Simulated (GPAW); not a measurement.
# HgSe: convergence and level of theory in optics

How far do the settings move the optical read-outs of HgSe?

Method: DFT, PBE, plane-wave PAW (GPAW data sets), scalar-relativistic, RPA, optical limit, in GPAW 26.7.0.

### Step 1. The starting structure

The structure is cubic, space group F-43m (No. 216). Conventional cell: a = 6.078 Å, b = 6.078 Å, c = 6.078 Å, α = 90.00°, β = 90.00°, γ = 90.00°. Nearest to Hg lie 4 Se at 2.63 Å. Se has 4 Hg at 2.63 Å nearest. Farther neighbours and most contacts between anions are not listed.

### Step 2. Ground state

The self-consistent density comes first; it also tells whether there is a gap, which decides the occupations and the need for a Drude term.

This step: DFT, PBE, plane-wave PAW (GPAW data sets), scalar-relativistic, ground state (GPAW 26.7.0).

Input file gs.py:

```python
from ase import Atoms
from ase.dft.bandgap import bandgap
from gpaw import GPAW, PW, FermiDirac

atoms = Atoms(['Hg', 'Se'],
              cell=[[0.000000000000, 3.039000000000, 3.039000000000],
                    [3.039000000000, 0.000000000000, 3.039000000000],
                    [3.039000000000, 3.039000000000, 0.000000000000]],
              scaled_positions=[[0.000000000000, 0.000000000000, 0.000000000000],
                                [0.750000000000, 0.750000000000, 0.750000000000]],
              pbc=[True, True, True])
atoms.calc = GPAW(mode=PW(500), xc='PBE', kpts={'size': (6, 6, 6), 'gamma': True},
                  occupations=FermiDirac(0.05), maxiter=150, txt='gs.txt')
print('energy (eV)', atoms.get_potential_energy())
print('Fermi level (eV)', atoms.calc.get_fermi_level())
print('valence electrons', atoms.calc.get_number_of_electrons())
print('gap (eV)', bandgap(atoms.calc, output=None)[0])
print('direct gap (eV)', bandgap(atoms.calc, direct=True, output=None)[0])
atoms.calc.write('gs.gpw')
```

Run with:

```sh
$ OMP_NUM_THREADS=1 python gs.py
```

Numbers of over 12 decimals in the logs are rounded to 6 here.

Log:

```text
__  _  _
 | _ |_)|_||  |
 |__||  | ||/\| - 26.7.0

Versions:
  Python: 3.12.14
  ASE:    3.29.0
  Numpy:  2.5.5
  Scipy:  1.18.1
  Libxc:  7.0.0

Input parameters:
  mode=PW(ecut=500.0),
  kpts=MonkhorstPack(size=(6, 6, 6), gamma=True),
  maxiter=150,
  occupations=Occupations(name='fermi-dirac', width=0.05, fixmagmom=False),
  xc=XC(name='PBE')

Diagonalizing LCAO Hamiltonian
Converting LCAO to pw mode

[...]
| band index |      eig [eV] | occ [0-2] |
|          0 |       -58.588 |     2.000 |
|        ... |               |           |
|          5 |        -2.811 |     2.000 |
|          6 |        -2.811 |     2.000 |
[...]
|         14 |         9.982 |     0.000 |
|         15 |         9.982 |     0.000 |

No gap
No difference between direct/indirect transitions

--- standard output ---
energy (eV) -4.803931
Fermi level (eV) 4.509817
valence electrons 24.0
gap (eV) 0.0
direct gap (eV) 0.0
[key lines of the parts left out:]
Converged in 10 steps
Free energy:      -4.804428
dipole moment: (-17.489694, -17.489694, -17.489694)  # |e|*Ang
```

It took 7.7 s on 1 thread of Arm Neoverse V2, shared host; peak memory 0.14 GiB.

This step gave:

- energy: -4.804 eV
- Fermi energy: 4.510 eV
- electrons: 24

There are states at the Fermi level within the smearing, so the occupations stay smeared and the carriers get a Drude term.

### Step 3. Bands for the response

At the fixed density, many empty bands are solved on the mesh of the response, since the spectrum sums over them.

This step: DFT, PBE, plane-wave PAW (GPAW data sets), scalar-relativistic, bands at fixed density (GPAW 26.7.0).

Input file nscf.py:

```python
from ase.dft.bandgap import bandgap
from gpaw import GPAW, FermiDirac

calc = GPAW('gs.gpw').fixed_density(kpts={'size': (10, 10, 10), 'gamma': True}, nbands=47, convergence={'bands': 41},
                                    occupations=FermiDirac(0.05), txt='nscf.txt')
print('gap (eV)', bandgap(calc, output=None)[0])
print('direct gap (eV)', bandgap(calc, direct=True, output=None)[0])
print('top band over the Fermi level (eV)', min(calc.get_eigenvalues(kpt=k)[40] for k in range(len(calc.get_ibz_k_points()))) - calc.get_fermi_level())
calc.write('full.gpw', mode='all')
```

Run with:

```sh
$ OMP_NUM_THREADS=1 python nscf.py
```

Log:

```text
Diagonalizing LCAO Hamiltonian
Converting LCAO to pw mode
convergence criteria:
- Maximum integral of absolute [eigenst]ate change: 4e-08 eV^2 / valence electron
maximum number of iterations: 150

SCF iterations
|iter     |      energy | eigst |  dens |
|iter:   1||             | +3.55 |       |
|iter:   2||             | +2.14 |       |
|iter:   3||             | +1.14 |       |
[...]
|iter:  11||             | -6.29 |       |
|iter:  12||             | -7.00 |       |
|iter:  13||             | -7.67c|       |
SCF steps: 13
  __  _  _
 | _ |_)|_||  |
 |__||  | ||/\| - 26.7.0

Versions:
  Python: 3.12.14
  ASE:    3.29.0
  Numpy:  2.5.5
  Scipy:  1.18.1
  Libxc:  7.0.0

Input parameters:
  mode=PW(ecut=500.0),
  convergence={'bands': 41},
  gpts=array([24, 24, 24]),
  kpts=MonkhorstPack(size=(10, 10, 10), gamma=True),
  maxiter=150,
  nbands=47,
  occupations=Occupations(name='fermi-dirac', width=0.05, fixmagmom=False),
  parallel={},
  xc=XC(name='PBE')

--- standard output ---
gap (eV) 0.0
direct gap (eV) 0.0
top band over the Fermi level (eV) 31.921401
```

Elapsed: 66 s, on 1 thread; peak memory 0.21 GiB.

### Step 4. Dielectric function, RPA

Local fields let the induced charge screen the field inside the cell, which as a rule lowers ε, most along directions where the density is uneven.

This step: DFT, PBE, plane-wave PAW (GPAW data sets), scalar-relativistic, RPA, optical limit (GPAW 26.7.0).

Input file df.py:

```python
from gpaw.response.df import DielectricFunction

df = DielectricFunction('full.gpw', frequencies={'type': 'nonlinear', 'domega0': 0.03, 'omega2': 8},
                        ecut=60,
                        eta=0.15,
                        nbands=41,
                        rate=0.1,
                        txt='df.txt')
for direction in ['x']:
    df.get_dielectric_function(xc='RPA', direction=direction, filename=f'df_{direction}.csv')
```

Run with:

```sh
$ OMP_NUM_THREADS=1 python df.py
```

Log:

```text
Using integrator: PointIntegrator
NonLinearFrequencyDescriptor(from 0.000 to 97.120 eV, 538 points)
Nonperiodic BCs:  [False False False]
Using integrator: PointIntegrator
NonLinearFrequencyDescriptor(from 0.000 to 97.120 eV, 538 points)
Nonperiodic BCs:  [False False False]
Using integrator: PointIntegrator

Calculating chi0 body with:
    Ground state adapter containing:
    Number of spins: 1
    Number of kpoints: 1000
    Number of irreducible kpoints: 47
    Number of completely occupied states: 10
    Number of partially occupied states: 13

[...]
Integral kind: spectral function wings

Calculating drude chi0 with:
    Number of frequency points:538
    Plasma frequency decay rate: 0.1 eV

    Ground state adapter containing:
    Number of spins: 1
    Number of kpoints: 1000
    Number of irreducible kpoints: 47
    Number of completely occupied states: 10
    Number of partially occupied states: 13

Symmetries of q_c:
    Direct symmetries (Uq -> q): 24
    Indirect symmetries (TUq -> q): 24
In total 48 allowed symmetries.

47 groups of equivalent kpoints. 95.3% reduction.

Integral kind: intraband
Plasma frequency:
[[0.33+0.j 0.  +0.j 0.  -0.j]
 [0.  +0.j 0.33+0.j 0.  -0.j]
 [0.  -0.j 0.  -0.j 0.33+0.j]]
```

It took 13 s on 1 thread; peak memory 0.31 GiB.

The Im ε, E ∥ x has structure finer than the step of the table below, so its rows give means over 0.5 eV, whole bins alone (the curve runs from 0.305 to 21.9 eV). Peaks (eV: height): 0.62: 9.53, 1.21: 6.39, 1.91: 10.1, 2.78: 8.41, 5.22: 7.74, 6.87: 5.82.

Sum at mesh points, not converged in k. Table of Im ε, E ∥ x by photon energy; means over each step:

photon energy (eV), Im ε, E ∥ x and a bar:
```
      1.0        5.1 ##################
      1.5        5.4 ###################
      2.0        8.1 ##############################
      2.5        7.4 ###########################
      3.0        6.7 ########################
      3.5        5.4 ###################
      4.0        4.7 #################
      4.5        4.8 #################
      5.0        6.6 ########################
      5.5        6.5 ########################
      6.0        4.8 #################
      6.5        4.3 ###############
      7.0        5.4 ###################
      7.5        4.4 ###############
      8.0        3.8 #############
      8.5        2.7 #########
      9.0        2.2 #######
      9.5        1.9 ######
     10.0        2.0 ######
     10.5        1.7 #####
     11.0        1.5 ####
     11.5        1.1 ###
     12.0        1.1 ###
     12.5        1.0 ##
     13.0        1.1 ###
     13.5        1.0 ##
     14.0        0.8 #
     14.5        0.7 #
     15.0        0.6 #
     15.5        0.5 
     16.0        0.6 #
     16.5        0.6 #
     17.0        0.5 
     17.5        0.4 
     18.0        0.6 #
     18.5        0.6 #
     19.0        0.6 #
     19.5        0.5 
     20.0        0.5 
     20.5        0.4 
     21.0        0.4 
     21.5        0.4
```

### Step 5. ALDA kernel

The adiabatic LDA kernel adds short-range exchange and correlation to the response; in crystals it binds no excitons.

This step: DFT, PBE, plane-wave PAW (GPAW data sets), scalar-relativistic, linear-response TDDFT with the ALDA kernel, optical limit (GPAW 26.7.0).

Edit df.py of step 4 so:

```diff
@@ -9,2 +9,2 @@
 for direction in ['x']:
-    df.get_dielectric_function(xc='RPA', direction=direction, filename=f'df_{direction}.csv')
+    df.get_dielectric_function(xc='ALDA', direction=direction, filename=f'df_{direction}.csv')
```

Run with:

```sh
$ OMP_NUM_THREADS=1 python df.py
```

Log:

```text
Using integrator: PointIntegrator
NonLinearFrequencyDescriptor(from 0.000 to 97.120 eV, 538 points)
Nonperiodic BCs:  [False False False]
Using integrator: PointIntegrator
NonLinearFrequencyDescriptor(from 0.000 to 97.120 eV, 538 points)
Nonperiodic BCs:  [False False False]
Using integrator: PointIntegrator

Calculating chi0 body with:
    Ground state adapter containing:
    Number of spins: 1
    Number of kpoints: 1000
    Number of irreducible kpoints: 47
    Number of completely occupied states: 10
    Number of partially occupied states: 13

[...]
Integral kind: spectral function wings

Calculating drude chi0 with:
    Number of frequency points:538
    Plasma frequency decay rate: 0.1 eV

    Ground state adapter containing:
    Number of spins: 1
    Number of kpoints: 1000
    Number of irreducible kpoints: 47
    Number of completely occupied states: 10
    Number of partially occupied states: 13

Symmetries of q_c:
    Direct symmetries (Uq -> q): 24
    Indirect symmetries (TUq -> q): 24
In total 48 allowed symmetries.

47 groups of equivalent kpoints. 95.3% reduction.

Integral kind: intraband
Plasma frequency:
[[0.33+0.j 0.  +0.j 0.  -0.j]
 [0.  +0.j 0.33+0.j 0.  -0.j]
 [0.  -0.j 0.  -0.j 0.33+0.j]]
```

Run time: 15 s. Hardware: 1 thread; peak memory 0.79 GiB.

The Im ε has structure finer than the step of the table below, so its rows give means over 1 eV, whole bins alone (the curve runs from 0.305 to 21.9 eV). Peaks (eV: height): base run 0.6: 9.53, 1.2: 6.39, 1.9: 10.1, 2.8: 8.41, 5.2: 7.74, 6.9: 5.82; ALDA kernel 0.6: 9.75, 1.2: 6.68, 1.9: 10.7, 2.8: 8.89, 5.2: 8.07, 6.9: 6.14.

The runs together. The Im ε by photon energy; means over each step:

| photon energy (eV) | base run | ALDA kernel |
| --- | --- | --- |
| 1 | 6.10 | 6.31 |
| 2 | 6.92 | 7.37 |
| 3 | 6.65 | 7.02 |
| 4 | 4.71 | 4.97 |
| 5 | 6.54 | 6.81 |
| 6 | 4.83 | 4.88 |
| 7 | 5.04 | 5.29 |
| 8 | 3.70 | 3.74 |
| 9 | 2.19 | 2.29 |
| 10 | 1.95 | 1.99 |
| 11 | 1.42 | 1.40 |
| 12 | 1.08 | 1.09 |
| 13 | 1.06 | 1.09 |
| 14 | 0.797 | 0.787 |
| 15 | 0.594 | 0.589 |
| 16 | 0.586 | 0.613 |
| 17 | 0.483 | 0.485 |
| 18 | 0.543 | 0.558 |
| 19 | 0.580 | 0.584 |
| 20 | 0.465 | 0.478 |
| 21 | 0.441 | 0.443 |

### Step 6. Results

What this shows: The carriers' damping of 0.1 eV is typed, not computed; it shapes the response at the lowest energies. Spin-orbit coupling is left out although heavy atoms are present. In this version of GPAW the matrix elements of the optical limit are incomplete, which can lower ε − 1 by up to a tenth where first-row anions or d states rule, and shift it by more in d metals. GPAW's carrier term has the form −ωp²/(ω + i·rate)², which damps like twice the rate and fails at low energy, so the curves leave the lowest energies out. In the base run the sum runs over mesh points 0.18 Å⁻¹ apart with no interpolation, so peaks are partly noise of the mesh, and the Drude plasma energy, a sum over the Fermi surface, isn't converged.

[Machine, clock and banner lines and Python warnings are left out of the logs.]

[Logs are printed without paths, hosts, clocks, repeated set-up lines and the standing remarks that a program may print on its own settings, such as how far it seeks lower states.]

[Hosts, paths, dates, database ids (printed as entryN), source tags and the programs' standing remarks are cut or masked in the printed files.]
